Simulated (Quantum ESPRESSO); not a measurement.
# Grüneisen parameters and expansion of LiH (Fm-3m), part 3 of 8

Which modes of LiH drive its thermal expansion?

Measurements to reproduce:
- heat capacity C_P per formula unit 28.1 J/mol/K and bulk modulus 33.7 GPa near room temperature (given in “High-Throughput Prediction of Finite-Temperature Properties using the Quasi-Harmonic Approximation”, 2016, arXiv:1603.06924)

Quantum ESPRESSO 7.5; DFT LDA, scalar-relativistic, plane waves, PseudoDojo norm-conserving pseudopotentials.

So far. Step 2 (Probe on a coarse mesh): The start is under -4.1 GPa at this level and looks like an insulator or semiconductor on this mesh. Step 3 (Finding the static equilibrium): After the last step pw.x solved the final cell once more on a basis chosen for it, which moves the energy without moving the atoms.

The database entry behind the starting cell differs from later determinations by our own check (the deuteride, about 0.2 % short), so it need not match the best structure at ambient conditions.

## Step 4: Self-consistent run

A tight ground state at this cell gives the energy of this member; its pressure is the stress at this cutoff, which can carry an offset from the finite basis.

File scf.in:

```
 &control
    calculation='scf',
    prefix='x',
    outdir='./tmp',
    pseudo_dir='./pseudo',
    tprnfor=.true.,
    tstress=.true.,
 /
 &system
    ibrav=0,
    nat=2,
    ntyp=2,
    ecutwfc=74.0,
    occupations='fixed',
    nbnd=4,
 /
 &electrons
    conv_thr=1.0d-12,
    mixing_beta=0.7,
    electron_maxstep=100,
 /
ATOMIC_SPECIES
 Li      6.9400  Li.upf
 H       1.0080  H.upf
CELL_PARAMETERS angstrom
     0.000000000    1.954647872    1.954647872
     1.954647872    0.000000000    1.954647872
     1.954647872    1.954647872    0.000000000
ATOMIC_POSITIONS crystal
 Li     0.000000000   0.000000000   0.000000000
 H      0.500000000   0.500000000   0.500000000
K_POINTS automatic
 12 12 12 0 0 0
```

Run with:

```console
OMP_NUM_THREADS=1 mpirun -n 8 pw.x -nk 8 -in scf.in > scf.out
```

Output:

```text
[banner, memory and clock lines left out]
Program PWSCF v.7.5

     Message from routine setup:
     using ibrav=0 with symmetry is DISCOURAGED, use correct ibrav instead

     G-vector sticks info

     bravais-lattice index     =            0
     lattice parameter (alat)  =       5.2238  a.u.
     unit-cell volume          =     100.7934 (a.u.)^3
     number of atoms/cell      =            2
     number of atomic types    =            2
     number of electrons       =         4.00
     number of Kohn-Sham states=            4
     kinetic-energy cutoff     =      74.0000  Ry
     charge density cutoff     =     296.0000  Ry
     scf convergence threshold =      1.0E-12
     mixing beta               =       0.7000
     number of iterations used =            8  plain     mixing
     Exchange-correlation= SLA  PW   NOGX NOGC
                           (   1   4   0   0   0   0   0)

     celldm(1)=   5.223750  celldm(2)=   0.000000  celldm(3)=   0.000000
     celldm(4)=   0.000000  celldm(5)=   0.000000  celldm(6)=   0.000000

     crystal axes: (cart. coord. in units of alat)
               a(1) = (   0.000000   0.707107   0.707107 )
               a(2) = (   0.707107   0.000000   0.707107 )
               a(3) = (   0.707107   0.707107   0.000000 )

     reciprocal axes: (cart. coord. in units 2 pi/alat)
               b(1) = ( -0.707107  0.707107  0.707107 )
               b(2) = (  0.707107 -0.707107  0.707107 )
               b(3) = (  0.707107  0.707107 -0.707107 )

     PseudoPot. # 1 for Li read from file:
     ./pseudo/Li.upf
     Pseudo is Norm-conserving, Zval =  3.0
     Using radial grid of 1944 points,  4 beta functions with:
                l(1) =   0
                l(2) =   0
                l(3) =   1
                l(4) =   1

     PseudoPot. # 2 for H  read from file:
     ./pseudo/H.upf
     Pseudo is Norm-conserving, Zval =  1.0
     Using radial grid of 1180 points,  3 beta functions with:
                l(1) =   0
                l(2) =   0
                l(3) =   1

     atomic species   valence    mass     pseudopotential
     Li                3.00     6.94000     Li( 1.00)
     H                 1.00     1.00800     H ( 1.00)

     48 Sym. Ops., with inversion, found

   Cartesian axes

     site n.     atom                  positions (alat units)
         1        Li     tau(   1) = (   0.0000000   0.0000000   0.0000000  )
         2        H      tau(   2) = (   0.7071068   0.7071068   0.7071068  )

     number of k points=    72
                       cart. coord. in units 2pi/alat
        k(    1) = (   0.0000000   0.0000000   0.0000000), wk =   0.0011574
        k(    2) = (   0.0589256   0.0589256  -0.0589256), wk =   0.0092593
        k(    3) = (   0.1178511   0.1178511  -0.1178511), wk =   0.0092593
        k(    4) = (   0.1767767   0.1767767  -0.1767767), wk =   0.0092593
        k(    5) = (   0.2357023   0.2357023  -0.2357023), wk =   0.0092593
        k(    6) = (   0.2946278   0.2946278  -0.2946278), wk =   0.0092593
        k(    7) = (  -0.3535534  -0.3535534   0.3535534), wk =   0.0046296
        k(    8) = (   0.1178511   0.0000000  -0.0000000), wk =   0.0069444
        k(    9) = (   0.1767767   0.0589256  -0.0589256), wk =   0.0277778
        k(   10) = (   0.2357023   0.1178511  -0.1178511), wk =   0.0277778
        k(   11) = (   0.2946278   0.1767767  -0.1767767), wk =   0.0277778
        k(   12) = (   0.3535534   0.2357023  -0.2357023), wk =   0.0277778
        k(   13) = (  -0.2946278  -0.4124790   0.4124790), wk =   0.0277778
        k(   14) = (  -0.2357023  -0.3535534   0.3535534), wk =   0.0277778
        k(   15) = (  -0.1767767  -0.2946278   0.2946278), wk =   0.0277778
        k(   16) = (  -0.1178511  -0.2357023   0.2357023), wk =   0.0277778
[...]
k(   65) = (  -0.2357023  -0.4714045   0.7071068), wk =   0.0277778
        k(   66) = (  -0.1767767  -0.4124790   0.6481812), wk =   0.0555556
        k(   67) = (  -0.1178511  -0.3535534   0.5892557), wk =   0.0277778
        k(   68) = (  -0.1178511  -0.4714045   0.7071068), wk =   0.0277778
        k(   69) = (  -0.0589256  -0.4124790   0.6481812), wk =   0.0555556
        k(   70) = (   0.0000000  -0.3535534   0.5892557), wk =   0.0277778
        k(   71) = (  -0.7071068   0.2357023   0.0000000), wk =   0.0138889
        k(   72) = (  -0.7071068   0.3535534   0.0000000), wk =   0.0069444

     Dense  grid:     8657 G-vectors     FFT dimensions: (  30,  30,  30)

     Initial potential from superposition of free atoms

     starting charge       3.9953, renormalised to       4.0000
     Starting wfcs are    3 randomized atomic wfcs +    1 random wfcs

     per-process dynamical memory:    10.1 Mb

     Self-consistent Calculation

     iteration #  1     ecut=    74.00 Ry     beta= 0.70
     Davidson diagonalization with overlap
     ethr =  1.00E-02,  avg # of iterations =  5.1

     total energy              =     -15.44500234 Ry
     estimated scf accuracy    <       0.04989653 Ry

     iteration #  2     ecut=    74.00 Ry     beta= 0.70
     Davidson diagonalization with overlap
     ethr =  1.25E-03,  avg # of iterations =  1.3

     total energy              =     -15.45001044 Ry
     estimated scf accuracy    <       0.00013458 Ry

     iteration #  3     ecut=    74.00 Ry     beta= 0.70
     Davidson diagonalization with overlap
     ethr =  3.36E-06,  avg # of iterations =  4.1

     total energy              =     -15.45007214 Ry
     estimated scf accuracy    <       0.00000836 Ry

     iteration #  4     ecut=    74.00 Ry     beta= 0.70
     Davidson diagonalization with overlap
     ethr =  2.09E-07,  avg # of iterations =  1.0

     total energy              =     -15.45007256 Ry
     estimated scf accuracy    <       0.00000015 Ry

     iteration #  5     ecut=    74.00 Ry     beta= 0.70
     Davidson diagonalization with overlap
     ethr =  3.76E-09,  avg # of iterations =  1.5

     total energy              =     -15.45007257 Ry
     estimated scf accuracy    <          1.3E-09 Ry

     iteration #  6     ecut=    74.00 Ry     beta= 0.70
     Davidson diagonalization with overlap
     ethr =  3.27E-11,  avg # of iterations =  1.8

     total energy              =     -15.45007258 Ry
     estimated scf accuracy    <          3.3E-11 Ry

     iteration #  7     ecut=    74.00 Ry     beta= 0.70
     Davidson diagonalization with overlap
     ethr =  8.33E-13,  avg # of iterations =  1.2

     total energy              =     -15.45007258 Ry
     estimated scf accuracy    <          3.5E-12 Ry

     iteration #  8     ecut=    74.00 Ry     beta= 0.70
     Davidson diagonalization with overlap
     ethr =  1.00E-13,  avg # of iterations =  1.4

     End of self-consistent calculation

          k = 0.0000 0.0000 0.0000 (  1067 PWs)   bands (ev):

   -42.3545  -4.7979  18.1691  19.2109

          k = 0.0589 0.0589-0.0589 (  1079 PWs)   bands (ev):

   -42.3499  -4.6744  16.7627  18.7126

          k = 0.1179 0.1179-0.1179 (  1080 PWs)   bands (ev):

   -42.3372  -4.3091  13.8568  17.7331

          k = 0.1768 0.1768-0.1768 (  1083 PWs)   bands (ev):

   -42.3198  -3.7244  10.9007  16.7304

          k = 0.2357 0.2357-0.2357 (  1089 PWs)   bands (ev):

   -42.3025  -2.9869   8.3672  15.9189

          k = 0.2946 0.2946-0.2946 (  1089 PWs)   bands (ev):

   -42.2897  -2.2753   6.5505  15.4015

          k =-0.3536-0.3536 0.3536 (  1068 PWs)   bands (ev):

   -42.2851  -1.9513   5.8544  15.2247

          k = 0.1179 0.0000-0.0000 (  1082 PWs)   bands (ev):

   -42.3483  -4.6317  17.0424  17.9112

          k = 0.1768 0.0589-0.0589 (  1073 PWs)   bands (ev):

   -42.3384  -4.3421  14.8509  17.0486

          k = 0.2357 0.1179-0.1179 (  1083 PWs)   bands (ev):

   -42.3226  -3.8200  11.8820  16.0395

          k = 0.2946 0.1768-0.1768 (  1082 PWs)   bands (ev):

   -42.3053  -3.1117   9.1787  15.1116

          k = 0.3536 0.2357-0.2357 (  1081 PWs)   bands (ev):

   -42.2910  -2.3475   7.0767  14.4156

          k =-0.2946-0.4125 0.4125 (  1086 PWs)   bands (ev):

   -42.2837  -1.8370   5.9494  14.0091

          k =-0.2357-0.3536 0.3536 (  1086 PWs)   bands (ev):

   -42.2852  -1.9549   6.1932  13.9029

          k =-0.1768-0.2946 0.2946 (  1083 PWs)   bands (ev):

   -42.2952  -2.5999   7.7035  14.0801

          k =-0.1179-0.2357 0.2357 (  1093 PWs)   bands (ev):

   -42.3110  -3.3691  10.0480  14.5129

          k =-0.0589-0.1768 0.1768 (  1077 PWs)   bands (ev):

[...]
k =-0.0000-0.1179 0.1179 (  1071 PWs)   bands (ev):

[...]
k = 0.2357 0.0000-0.0000 (  1066 PWs)   bands (ev):

[...]
k = 0.2946 0.0589-0.0589 (  1077 PWs)   bands (ev):

[...]
k = 0.3536 0.1179-0.1179 (  1079 PWs)   bands (ev):

[...]
k = 0.4125 0.1768-0.1768 (  1085 PWs)   bands (ev):

[...]
k =-0.2357-0.4714 0.4714 (  1085 PWs)   bands (ev):

[...]
k =-0.1768-0.4125 0.4125 (  1086 PWs)   bands (ev):

[...]
k =-0.1179-0.3536 0.3536 (  1082 PWs)   bands (ev):

[...]
k =-0.0589-0.2946 0.2946 (  1082 PWs)   bands (ev):

[...]
k = 0.0000-0.2357 0.2357 (  1077 PWs)   bands (ev):

[...]
k = 0.3536 0.0000 0.0000 (  1094 PWs)   bands (ev):

[...]
k = 0.4125 0.0589-0.0589 (  1073 PWs)   bands (ev):

[...]
k = 0.4714 0.1179-0.1179 (  1078 PWs)   bands (ev):

[...]
k =-0.1768-0.5303 0.5303 (  1088 PWs)   bands (ev):

[...]
k =-0.1179-0.4714 0.4714 (  1093 PWs)   bands (ev):

[...]
k =-0.0589-0.4125 0.4125 (  1091 PWs)   bands (ev):

[...]
k = 0.0000-0.3536 0.3536 (  1081 PWs)   bands (ev):

[...]
k = 0.4714 0.0000-0.0000 (  1078 PWs)   bands (ev):

[...]
k = 0.5303 0.0589-0.0589 (  1078 PWs)   bands (ev):

[...]
k =-0.1179-0.5893 0.5893 (  1086 PWs)   bands (ev):

[...]
k =-0.0589-0.5303 0.5303 (  1085 PWs)   bands (ev):

[...]
k = 0.5893 0.0000-0.0000 (  1082 PWs)   bands (ev):

[...]
k = 0.0000-0.5893 0.5893 (  1099 PWs)   bands (ev):

[...]
k =-0.7071 0.0000 0.0000 (  1106 PWs)   bands (ev):

[...]
k = 0.2357 0.1179 0.0000 (  1080 PWs)   bands (ev):

[...]
k = 0.2946 0.1768-0.0589 (  1083 PWs)   bands (ev):

[...]
k = 0.3536 0.2357-0.1179 (  1084 PWs)   bands (ev):

[...]
k = 0.3536 0.1179 0.0000 (  1076 PWs)   bands (ev):

[...]
k = 0.4125 0.1768-0.0589 (  1077 PWs)   bands (ev):

[...]
k = 0.0000-0.2357 0.3536 (  1074 PWs)   bands (ev):

[...]
k = 0.4714 0.1179-0.0000 (  1067 PWs)   bands (ev):

[...]
k =-0.1179-0.5893 0.7071 (  1082 PWs)   bands (ev):

[...]
k =-0.0589-0.5303 0.6482 (  1086 PWs)   bands (ev):

[...]
k =-0.0000-0.4714 0.5893 (  1088 PWs)   bands (ev):

[...]
k =-0.7071 0.1179-0.0000 (  1080 PWs)   bands (ev):

[...]
k =-0.2357-0.4714 0.7071 (  1080 PWs)   bands (ev):

   -42.2804  -1.5171   8.2604   8.8944

          k =-0.1768-0.4125 0.6482 (  1081 PWs)   bands (ev):

   -42.2721  -0.6745   6.7046   8.1607

          k =-0.1179-0.3536 0.5893 (  1084 PWs)   bands (ev):

   -42.2691  -0.2636   5.9633   7.9973

          k =-0.1179-0.4714 0.7071 (  1080 PWs)   bands (ev):

   -42.2683  -0.1043   5.9303   8.0955

          k =-0.0589-0.4125 0.6482 (  1086 PWs)   bands (ev):

   -42.2652   0.4283   5.5578   7.1158

          k = 0.0000-0.3536 0.5893 (  1091 PWs)   bands (ev):

   -42.2666   0.1365   6.2561   6.7983

          k =-0.7071 0.2357 0.0000 (  1080 PWs)   bands (ev):

   -42.2639   0.8114   4.6565   7.8286

          k =-0.7071 0.3536 0.0000 (  1084 PWs)   bands (ev):

   -42.2638   0.7393   5.9885   5.9885

     highest occupied, lowest unoccupied level (ev):     1.0406    3.5849

!    total energy              =     -15.45007258 Ry
     estimated scf accuracy    <          1.1E-14 Ry

     The total energy is the sum of the following terms:
     one-electron contribution =      -7.56550907 Ry
     hartree contribution      =       3.12757294 Ry
     xc contribution           =      -3.92082948 Ry
     ewald contribution        =      -7.09130696 Ry

     convergence has been achieved in   8 iterations

     Forces acting on atoms (cartesian axes, Ry/au):

     atom    1 type  1   force =     0.00000000   -0.00000000   -0.00000000
     atom    2 type  2   force =    -0.00000000    0.00000000    0.00000000

     Total force =     0.000000     Total SCF correction =     0.000000

     Computing stress (Cartesian axis) and pressure

          total   stress  (Ry/bohr**3)                   (kbar)     P=       -0.43
  -0.00000294  -0.00000000  -0.00000000           -0.43       -0.00       -0.00
  -0.00000000  -0.00000294  -0.00000000           -0.00       -0.43       -0.00
  -0.00000000  -0.00000000  -0.00000294           -0.00       -0.00       -0.43

     XML data file, charge density, pseudopotentials, collected wavefunctions
```

Run time: 1.2 s. Hardware: 8 MPI ranks of Arm Neoverse V2, shared host; 9 s of CPU time.

Numbers from this step:

| Item | Value |
| --- | --- |
| pressure | -0.04300 GPa |

On a basis chosen for the relaxed cell the pressure is -0.043 GPa, small enough for phonons.

[end of part 3 of 8]

[Logs are printed without paths, hosts, clocks, repeated set-up lines and the standing remarks that a program may print on its own settings, such as how far it seeks lower states.]

[Hosts, paths, dates, database ids (printed as entryN), source tags and the programs' standing remarks are cut or masked in the printed files.]

[A step with changed settings may run another functional than the one named; its input shows which.]

[Of the runs on displaced cells, only some may be shown.]
